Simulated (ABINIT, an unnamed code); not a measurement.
# W (Tungsten): electron-phonon coupling, part 3 of 6

Wanted: the coupling constant λ of W (Tungsten) at ambient pressure.

ABINIT 10.8.3; DFT PBE, scalar-relativistic, plane waves, PseudoDojo norm-conserving pseudopotentials.

So far. Step 3 (Relaxation): The volume changes by +1.9 % in this run and stands +1.9 % from the first cell. Step 4 (Self-consistent run for the response): The cell stands at -0.23 GPa: the relaxation ran with a smoothed and higher cutoff, and the difference is a stress of the finite basis. The relaxed cell has a = 3.184 Å (conventional setting).

### 6. Linear response on the mesh

Linear response treats each wavevector of the 6×6×6 mesh in the unit cell; the first-order potentials are kept for the electron-phonon matrix elements.

File dfpt_q.abi:

```
ndtset 15

# wavevectors
qpt1 0.1666666667 0.0 0.0
qpt2 0.3333333333 0.0 0.0
qpt3 0.5 0.0 0.0
qpt4 0.1666666667 0.1666666667 0.0
qpt5 0.3333333333 0.1666666667 0.0
qpt6 0.3333333333 0.3333333333 0.0
qpt7 0.1666666667 0.1666666667 0.1666666667
qpt8 0.3333333333 0.1666666667 0.1666666667
qpt9 -0.1666666667 0.1666666667 0.1666666667
qpt10 -0.3333333333 0.3333333333 0.1666666667
qpt11 0.5 0.5 0.1666666667
qpt12 -0.3333333333 0.5 0.1666666667
qpt13 -0.3333333333 0.3333333333 0.3333333333
qpt14 0.5 0.5 0.3333333333
qpt15 0.5 0.5 0.5

# displacements
getwfk_filepath "gso_WFK"
getwfq_filepath "gso_WFK"
kptopt 3
nqpt 1
rfphon 1
rfatpol 1 1
rfdir 1 1 1
tolvrs 1.0d-10
prtwf 0
prtpot 1

# basis, mesh and filling
ecut 31.0
ngkpt 12 12 12
nshiftk 1
shiftk 0.0 0.0 0.0
istwfk *1
occopt 7
tsmear 0.01
nband 13
nstep 100
diemac 1000000.0
prtebands 0
prtgsr 0

# cell and atoms
acell 3*1.0 Angstrom
rprim 
    -1.592116235 1.592116235 1.592116235
    1.592116235 -1.592116235 1.592116235
    1.592116235 1.592116235 -1.592116235
ntypat 1
znucl 74
natom 1
typat 1
xred 
    0.0 0.0 0.0
pp_dirpath "./pseudo"
pseudos "W.upf"
```

The run is started by

```
OMP_NUM_THREADS=1 mpirun -n 16 abinit dfpt_q.abi > dfpt_q.log
```

Numbers of over 12 decimals in the logs are rounded to 6 here.

dfpt_q.abo, the main output file:

```text
[banners, grids, parts of the stress and lines that vanish by symmetry left out]
- input  file    -> dfpt_q.abi
- output file    -> dfpt_q.abo
- root for input  files -> dfpt_qi
[...]
DATASET    1 : space group Im -3 m (#229); Bravais cI (body-center cubic)
[...]
nfft =       27000          nkpt =        1728
[...]
DATASET    2 : space group Im -3 m (#229); Bravais cI (body-center cubic)
[...]
nfft =       27000          nkpt =        1728
[...]
DATASET    3 : space group Im -3 m (#229); Bravais cI (body-center cubic)
[...]
nfft =       27000          nkpt =        1728
[...]
DATASET    4 : space group Im -3 m (#229); Bravais cI (body-center cubic)
[...]
nfft =       27000          nkpt =        1728
[...]
DATASET   14 : space group Im -3 m (#229); Bravais cI (body-center cubic)
[...]
nfft =       27000          nkpt =        1728
[...]
DATASET   15 : space group Im -3 m (#229); Bravais cI (body-center cubic)
[...]
nfft =       27000          nkpt =        1728
[...]
== DATASET  1 ==================================================================
[...]
cutoff_energies: {ecut:  31.0, pawecutdg:  -1.0, }
[...]
Perturbation : displacement of atom   1   along direction   1
[...]
-ETOT  1   13.452199012913     -1.758E+03 3.832E+00 5.715E+05
 ETOT  2   17.895613592992      4.443E+00 1.977E-01 8.007E+05
 ETOT  3   2.102924     -1.579E+01 2.318E-02 4.287E+03
 ETOT  4   2.017286     -8.564E-02 1.264E-03 1.161E+01
 ETOT  5   2.017050     -2.364E-04 4.658E-05 1.552E-03
[...]
At SCF step   12       vres2   =  1.99E-12 < tolvrs=  1.00E-10 =>converged.
[...]
Perturbation : displacement of atom   1   along direction   2
[...]
-ETOT  1   1.266315     -1.376E+03 3.624E+00 2.710E+02
[...]
At SCF step    9       vres2   =  2.54E-11 < tolvrs=  1.00E-10 =>converged.
[...]
Phonon wavevector (reduced coordinates) :  0.16667  0.00000  0.00000
 Phonon energies in Hartree :
[...]
Phonon frequencies in cm-1    :
-  6.674951E+01  6.886617E+01  1.174144E+02
[...]
== DATASET  2 ==================================================================
[...]
cutoff_energies: {ecut:  31.0, pawecutdg:  -1.0, }
[...]
Perturbation : displacement of atom   1   along direction   1
[...]
-ETOT  1   15.773517710605     -1.740E+03 3.849E+00 1.322E+05
[...]
At SCF step   12       vres2   =  3.34E-13 < tolvrs=  1.00E-10 =>converged.
[...]
Perturbation : displacement of atom   1   along direction   2
[...]
-ETOT  1   3.240701     -1.390E+03 3.591E+00 2.490E+02
[...]
At SCF step    9       vres2   =  6.62E-12 < tolvrs=  1.00E-10 =>converged.
[...]
Phonon wavevector (reduced coordinates) :  0.33333  0.00000  0.00000
 Phonon energies in Hartree :
[...]
Phonon frequencies in cm-1    :
-  1.223180E+02  1.231254E+02  1.885592E+02
[...]
== DATASET  3 ==================================================================
[...]
cutoff_energies: {ecut:  31.0, pawecutdg:  -1.0, }
[...]
Perturbation : displacement of atom   1   along direction   1
[...]
-ETOT  1   10.097946689817     -1.737E+03 3.597E+00 2.119E+04
[...]
Perturbation : displacement of atom   1   along direction   2
[...]
-ETOT  1   4.090643     -1.397E+03 3.589E+00 2.673E+02
[...]
Phonon wavevector (reduced coordinates) :  0.50000  0.00000  0.00000
 Phonon energies in Hartree :
[...]
Phonon frequencies in cm-1    :
-  1.247762E+02  1.470349E+02  2.165136E+02
[...]
== DATASET  4 ==================================================================
[...]
cutoff_energies: {ecut:  31.0, pawecutdg:  -1.0, }
[...]
Perturbation : displacement of atom   1   along direction   1
[...]
-ETOT  1   7.468510     -1.515E+03 3.667E+00 6.447E+04
[...]
Perturbation : displacement of atom   1   along direction   3
[...]
-ETOT  1   2.842946     -1.386E+03 5.276E+00 1.918E+03
[...]
Phonon wavevector (reduced coordinates) :  0.16667  0.16667  0.00000
 Phonon energies in Hartree :
[...]
Phonon frequencies in cm-1    :
-  1.114166E+02  1.184244E+02  1.703964E+02
[...]
== DATASET  5 ==================================================================
[...]
Perturbation : displacement of atom   1   along direction   1
[...]
-ETOT  1   9.166728     -1.643E+03 3.609E+00 1.904E+04
[...]
Perturbation : displacement of atom   1   along direction   2
[...]
-ETOT  1   5.799457     -1.471E+03 4.147E+00 5.628E+03
[...]
Perturbation : displacement of atom   1   along direction   3
[...]
-ETOT  1   4.594990     -1.397E+03 6.044E+00 5.540E+02
[...]
Phonon wavevector (reduced coordinates) :  0.33333  0.16667  0.00000
 Phonon energies in Hartree :
[...]
Phonon frequencies in cm-1    :
-  1.466205E+02  1.567236E+02  1.989761E+02
[...]
== DATASET  6 ==================================================================
[...]
Perturbation : displacement of atom   1   along direction   1
[...]
-ETOT  1   8.271581     -1.622E+03 7.848E+00 8.948E+03
[...]
Perturbation : displacement of atom   1   along direction   3
[...]
-ETOT  1   5.660539     -1.400E+03 5.018E+00 1.347E+03
[...]
Phonon wavevector (reduced coordinates) :  0.33333  0.33333  0.00000
 Phonon energies in Hartree :
[...]
Phonon frequencies in cm-1    :
-  1.620230E+02  1.865896E+02  1.865897E+02
[...]
== DATASET  7 ==================================================================
[...]
Perturbation : displacement of atom   1   along direction   1
[...]
-ETOT  1   5.855373     -1.486E+03 3.702E+00 7.968E+03
[...]
Phonon wavevector (reduced coordinates) :  0.16667  0.16667  0.16667
 Phonon energies in Hartree :
[...]
Phonon frequencies in cm-1    :
-  1.512274E+02  1.512274E+02  1.866772E+02
[...]
== DATASET  8 ==================================================================
[...]
Phonon wavevector (reduced coordinates) :  0.33333  0.16667  0.16667
 Phonon energies in Hartree :
[...]
Phonon frequencies in cm-1    :
-  1.599331E+02  1.738529E+02  1.922712E+02
[...]
== DATASET  9 ==================================================================
[...]
Phonon wavevector (reduced coordinates) : -0.16667  0.16667  0.16667
 Phonon energies in Hartree :
[...]
Phonon frequencies in cm-1    :
-  9.348908E+01  9.348908E+01  1.581476E+02
[...]
== DATASET 10 ==================================================================
[...]
Phonon wavevector (reduced coordinates) : -0.33333  0.33333  0.16667
 Phonon energies in Hartree :
[...]
Phonon frequencies in cm-1    :
-  1.333161E+02  1.371703E+02  1.988292E+02
[...]
== DATASET 11 ==================================================================
[...]
Perturbation : displacement of atom   1   along direction   3
[...]
-ETOT  1   6.246005     -1.446E+03 4.043E+00 5.092E+03
[...]
Phonon wavevector (reduced coordinates) :  0.50000  0.50000  0.16667
 Phonon energies in Hartree :
[...]
Phonon frequencies in cm-1    :
-  1.406191E+02  1.707036E+02  2.078826E+02
[...]
== DATASET 12 ==================================================================
[...]
Perturbation : displacement of atom   1   along direction   1
[...]
-ETOT  1   8.295377     -1.581E+03 8.584E+00 1.067E+04
[...]
Perturbation : displacement of atom   1   along direction   2
[...]
-ETOT  1   8.982333     -1.668E+03 4.425E+00 1.653E+04
[...]
Perturbation : displacement of atom   1   along direction   3
[...]
-ETOT  1   6.958341     -1.436E+03 6.165E+00 5.950E+03
[...]
Phonon wavevector (reduced coordinates) : -0.33333  0.50000  0.16667
 Phonon energies in Hartree :
[...]
Phonon frequencies in cm-1    :
-  1.593075E+02  1.693274E+02  2.006480E+02
[...]
== DATASET 13 ==================================================================
[...]
Perturbation : displacement of atom   1   along direction   1
[...]
-ETOT  1   8.534549     -1.566E+03 1.706E+01 1.606E+04
[...]
Phonon wavevector (reduced coordinates) : -0.33333  0.33333  0.33333
 Phonon energies in Hartree :
[...]
Phonon frequencies in cm-1    :
-  1.469852E+02  1.469852E+02  2.096478E+02
[...]
== DATASET 14 ==================================================================
[...]
cutoff_energies: {ecut:  31.0, pawecutdg:  -1.0, }
[...]
Perturbation : displacement of atom   1   along direction   1
[...]
-ETOT  1   7.370046     -1.603E+03 4.430E+00 5.711E+03
[...]
Perturbation : displacement of atom   1   along direction   3
[...]
-ETOT  1   7.951624     -1.530E+03 4.324E+00 7.529E+03
[...]
At SCF step   11       vres2   =  5.45E-12 < tolvrs=  1.00E-10 =>converged.
[...]
Phonon wavevector (reduced coordinates) :  0.50000  0.50000  0.33333
 Phonon energies in Hartree :
[...]
Phonon frequencies in cm-1    :
-  1.584807E+02  1.831589E+02  1.863525E+02
[...]
== DATASET 15 ==================================================================
[...]
cutoff_energies: {ecut:  31.0, pawecutdg:  -1.0, }
[...]
Perturbation : displacement of atom   1   along direction   1
[...]
-ETOT  1   6.844802     -1.567E+03 4.608E+00 2.861E+03
[...]
ETOT  8   5.862743     -1.289E-09 4.240E-10 2.344E-10
 ETOT  9   5.862743     -1.842E-11 1.074E-11 7.611E-13
 At SCF step    9       vres2   =  7.61E-13 < tolvrs=  1.00E-10 =>converged.
[...]
Phonon wavevector (reduced coordinates) :  0.50000  0.50000  0.50000
 Phonon energies in Hartree :
[...]
Phonon frequencies in cm-1    :
-  1.761524E+02  1.761524E+02  1.761524E+02
[...]
fcart2     0.0000000000E+00  0.0000000000E+00  0.0000000000E+00
            fcart3     0.0000000000E+00  0.0000000000E+00  0.000000
================================================================================
```

Numbers from this step:

```yaml
lowest_mode_on_the_q_mesh_acoustic_ones_at_the_zone_centre_apart: 66.75 cm⁻¹
```

Frequencies (cm⁻¹) before the sum rule at the irreducible wavevectors but Γ, which is solved apart; negative means imaginary. Frequencies by wavevector:

```csv
q (fractions),star,mode 1,mode 2,mode 3
0.1667 0 0,12,66.75,68.87,117.4
0.3333 0 0,12,122.3,123.1,188.6
0.5 0 0,6,124.8,147,216.5
0.1667 0.1667 0,24,111.4,118.4,170.4
0.3333 0.1667 0,48,146.6,156.7,199
0.3333 0.3333 0,8,162,186.6,186.6
0.1667 0.1667 0.1667,8,151.2,151.2,186.7
0.3333 0.1667 0.1667,12,159.9,173.8,192.3
-0.1667 0.1667 0.1667,6,93.49,93.49,158.2
-0.3333 0.3333 0.1667,24,133.3,137.2,198.8
0.5 0.5 0.1667,12,140.6,170.7,207.9
-0.3333 0.5 0.1667,24,159.3,169.3,200.7
-0.3333 0.3333 0.3333,6,147,147,209.7
0.5 0.5 0.3333,12,158.5,183.2,186.3
0.5 0.5 0.5,1,176.2,176.2,176.2
```

### 7. Dispersion

anaddb transforms the dynamical matrices to force constants and back along the path; points of the mesh come back as solved, but for the sum rule and, in polar crystals, the LO-TO term at Γ; the rest is interpolation.

File anaddb.abi:

```
ddb_filepath "all_DDB"
output_file "anaddb.abo"
outdata_prefix "anaddb"
ifcflag 1
ngqpt 6 6 6
nqshft 1
q1shft 0.0 0.0 0.0
asr 1
chneut 0
dipdip 0
dipquad 0
quadquad 0
enunit 0
eivec 0
nph1l 62
qph1l 
    0.0 0.0 0.0 1.0
    0.05 -0.05 0.05 1.0
    0.1 -0.1 0.1 1.0
    0.15 -0.15 0.15 1.0
    0.2 -0.2 0.2 1.0
    0.25 -0.25 0.25 1.0
    0.3 -0.3 0.3 1.0
    0.35 -0.35 0.35 1.0
    0.4 -0.4 0.4 1.0
    0.45 -0.45 0.45 1.0
    0.5 -0.5 0.5 1.0
    0.45 -0.45 0.5 1.0
    0.4 -0.4 0.5 1.0
    0.35 -0.35 0.5 1.0
    0.3 -0.3 0.5 1.0
    0.25 -0.25 0.5 1.0
    0.2 -0.2 0.5 1.0
    0.15 -0.15 0.5 1.0
    0.1 -0.1 0.5 1.0
    0.05 -0.05 0.5 1.0
    0.0 0.0 0.5 1.0
    0.0 0.0 0.45 1.0
    0.0 0.0 0.4 1.0
    0.0 0.0 0.35 1.0
    0.0 0.0 0.3 1.0
    0.0 0.0 0.25 1.0
    0.0 0.0 0.2 1.0
    0.0 0.0 0.15 1.0
    0.0 0.0 0.1 1.0
    0.0 0.0 0.05 1.0
    0.0 0.0 0.0 1.0
    0.025 0.025 0.025 1.0
    0.05 0.05 0.05 1.0
    0.075 0.075 0.075 1.0
    0.1 0.1 0.1 1.0
    0.125 0.125 0.125 1.0
    0.15 0.15 0.15 1.0
    0.175 0.175 0.175 1.0
    0.2 0.2 0.2 1.0
    0.225 0.225 0.225 1.0
    0.25 0.25 0.25 1.0
    0.275 0.175 0.275 1.0
    0.3 0.1 0.3 1.0
    0.325 0.025 0.325 1.0
    0.35 -0.05 0.35 1.0
    0.375 -0.125 0.375 1.0
    0.4 -0.2 0.4 1.0
    0.425 -0.275 0.425 1.0
    0.45 -0.35 0.45 1.0
    0.475 -0.425 0.475 1.0
    0.5 -0.5 0.5 1.0
    0.25 0.25 0.25 1.0
    0.225 0.225 0.275 1.0
    0.2 0.2 0.3 1.0
    0.175 0.175 0.325 1.0
    0.15 0.15 0.35 1.0
    0.125 0.125 0.375 1.0
    0.1 0.1 0.4 1.0
    0.075 0.075 0.425 1.0
    0.05 0.05 0.45 1.0
    0.025 0.025 0.475 1.0
    0.0 0.0 0.5 1.0
```

File mrgddb.in:

```
all_DDB
merged
16
dfpt_gammao_DDB
dfpt_qo_DS1_DDB
dfpt_qo_DS2_DDB
dfpt_qo_DS3_DDB
dfpt_qo_DS4_DDB
dfpt_qo_DS5_DDB
dfpt_qo_DS6_DDB
dfpt_qo_DS7_DDB
dfpt_qo_DS8_DDB
dfpt_qo_DS9_DDB
dfpt_qo_DS10_DDB
dfpt_qo_DS11_DDB
dfpt_qo_DS12_DDB
dfpt_qo_DS13_DDB
dfpt_qo_DS14_DDB
dfpt_qo_DS15_DDB
```

The run is started by

```
mrgddb < mrgddb.in > mrgddb.log
OMP_NUM_THREADS=1 anaddb anaddb.abi > anaddb.log
```

anaddb.abo, the main output file:

```text
[banners, grids, parts of the stress and lines that vanish by symmetry left out]
-outvars_anaddb: echo values of input variables ----------------------

 Flags :
[...]
Phonon wavevector (reduced coordinates) :  0.00000  0.00000  0.00000
 Phonon energies in Hartree :
[...]
Phonon frequencies in cm-1    :
-  0.000000E+00  0.000000E+00  0.000000E+00
[...]
Phonon wavevector (reduced coordinates) :  0.05000 -0.05000  0.05000
 Phonon energies in Hartree :
[...]
Phonon frequencies in cm-1    :
-  2.710060E+01  2.710060E+01  5.597062E+01
[...]
Phonon wavevector (reduced coordinates) :  0.10000 -0.10000  0.10000
 Phonon energies in Hartree :
[...]
Phonon frequencies in cm-1    :
-  5.533440E+01  5.533440E+01  1.068732E+02
[...]
Phonon wavevector (reduced coordinates) :  0.15000 -0.15000  0.15000
 Phonon energies in Hartree :
[...]
Phonon frequencies in cm-1    :
-  8.424833E+01  8.424833E+01  1.474181E+02
  Phonon wavevector (reduced coordinates) :  0.20000 -0.20000  0.20000
 Phonon energies in Hartree :
[...]
Phonon frequencies in cm-1    :
-  1.103000E+02  1.103000E+02  1.758203E+02
  Phonon wavevector (reduced coordinates) :  0.25000 -0.25000  0.25000
 Phonon energies in Hartree :
[...]
Phonon frequencies in cm-1    :
-  1.291750E+02  1.291750E+02  1.951231E+02
  Phonon wavevector (reduced coordinates) :  0.30000 -0.30000  0.30000
 Phonon energies in Hartree :
[...]
Phonon frequencies in cm-1    :
-  1.407989E+02  1.407989E+02  2.071541E+02
  Phonon wavevector (reduced coordinates) :  0.35000 -0.35000  0.35000
 Phonon energies in Hartree :
[...]
Phonon frequencies in cm-1    :
-  1.502639E+02  1.502639E+02  2.088248E+02
  Phonon wavevector (reduced coordinates) :  0.40000 -0.40000  0.40000
 Phonon energies in Hartree :
[...]
Phonon frequencies in cm-1    :
-  1.614693E+02  1.614693E+02  1.986294E+02
  Phonon wavevector (reduced coordinates) :  0.45000 -0.45000  0.45000
 Phonon energies in Hartree :
[...]
Phonon frequencies in cm-1    :
-  1.718792E+02  1.718792E+02  1.834966E+02
  Phonon wavevector (reduced coordinates) :  0.50000 -0.50000  0.50000
 Phonon energies in Hartree :
[...]
Phonon frequencies in cm-1    :
-  1.761560E+02  1.761560E+02  1.761560E+02
  Phonon wavevector (reduced coordinates) :  0.45000 -0.45000  0.50000
 Phonon energies in Hartree :
[...]
Phonon frequencies in cm-1    :
-  1.739778E+02  1.769275E+02  1.771532E+02
  Phonon wavevector (reduced coordinates) :  0.40000 -0.40000  0.50000
 Phonon energies in Hartree :
[...]
Phonon frequencies in cm-1    :
-  1.682306E+02  1.795323E+02  1.796883E+02
  Phonon wavevector (reduced coordinates) :  0.35000 -0.35000  0.50000
 Phonon energies in Hartree :
[...]
Phonon frequencies in cm-1    :
-  1.608960E+02  1.824781E+02  1.843204E+02
[...]
Phonon wavevector (reduced coordinates) :  0.17500  0.17500  0.32500
 Phonon energies in Hartree :
[...]
Phonon frequencies in cm-1    :
-  1.615438E+02  1.748905E+02  1.911576E+02
  Phonon wavevector (reduced coordinates) :  0.15000  0.15000  0.35000
 Phonon energies in Hartree :
[...]
Phonon frequencies in cm-1    :
-  1.570423E+02  1.711562E+02  1.945361E+02
  Phonon wavevector (reduced coordinates) :  0.12500  0.12500  0.37500
 Phonon energies in Hartree :
[...]
Phonon frequencies in cm-1    :
-  1.535368E+02  1.652404E+02  1.982931E+02
  Phonon wavevector (reduced coordinates) :  0.10000  0.10000  0.40000
 Phonon energies in Hartree :
[...]
Phonon frequencies in cm-1    :
-  1.509661E+02  1.569168E+02  2.027127E+02
  Phonon wavevector (reduced coordinates) :  0.07500  0.07500  0.42500
 Phonon energies in Hartree :
[...]
Phonon frequencies in cm-1    :
-  1.466987E+02  1.491620E+02  2.075568E+02
  Phonon wavevector (reduced coordinates) :  0.05000  0.05000  0.45000
 Phonon energies in Hartree :
[...]
Phonon frequencies in cm-1    :
-  1.361698E+02  1.479624E+02  2.120839E+02
  Phonon wavevector (reduced coordinates) :  0.02500  0.02500  0.47500
 Phonon energies in Hartree :
[...]
Phonon frequencies in cm-1    :
-  1.279410E+02  1.472679E+02  2.153330E+02
  Phonon wavevector (reduced coordinates) :  0.00000  0.00000  0.50000
 Phonon energies in Hartree :
[...]
Phonon frequencies in cm-1    :
-  1.247812E+02  1.470392E+02  2.165165E+02
-
```

This step gave:

```yaml
lowest_frequency_on_the_path: 0 cm⁻¹
```

Anaddb. The phonon branches at the labelled points (cm⁻¹):

```csv
point,branch 1,branch 2,branch 3
Γ,0,0,0
halfway,129,129,195
H,176,176,176
halfway,149,182,198
N,125,147,216
halfway,98,100,159
Γ,0,0,0
halfway,122,122,171
P,178,178,178
halfway,171,186,186
H,176,176,176
jump to P,178,178,178
halfway,154,165,198
N,125,147,216
```

The phonon branches as a text plot (rows in cm⁻¹):

```
    212 |        *         ****                                **
    203 |       * *       *    *                              *
    194 |     **        **      *             *             **
    185 |          *   ***                  ** * ******    *
    176 |    *     ****   *                    **     *******
    167 |             *                    *  *  *  **       *
    158 |         *    **  *     *           *    **        ***
    149 |   *    *       *  ***           *                   ***
    140 |       *         *    *  *         *                  *
    131 |     **           **  **                               *
    122 |                    ** *        * *
    113 |    *
    104 |  *                     * *
     95 |                        *        *
     86 |   *                     *     *
     77 |                         * *    *
     68 |
     59 | **                       *
     50 |                              **
     41 |                           **
     32 | *
     23 |                            * *
     14 |
      5 |*                            *
         Γ           H       N        Γ         P        H|P    N
```

All branches are real along the path.

(Continued in part 4 of 6.)

[Host names and launcher messages were left out of these logs when they were recorded.]

[Logs are printed without paths, hosts, clocks, repeated set-up lines and the standing remarks that a program may print on its own settings, such as how far it seeks lower states.]

[Hosts, paths, dates, database ids (printed as entryN), source tags and the programs' standing remarks are cut or masked in the printed files.]
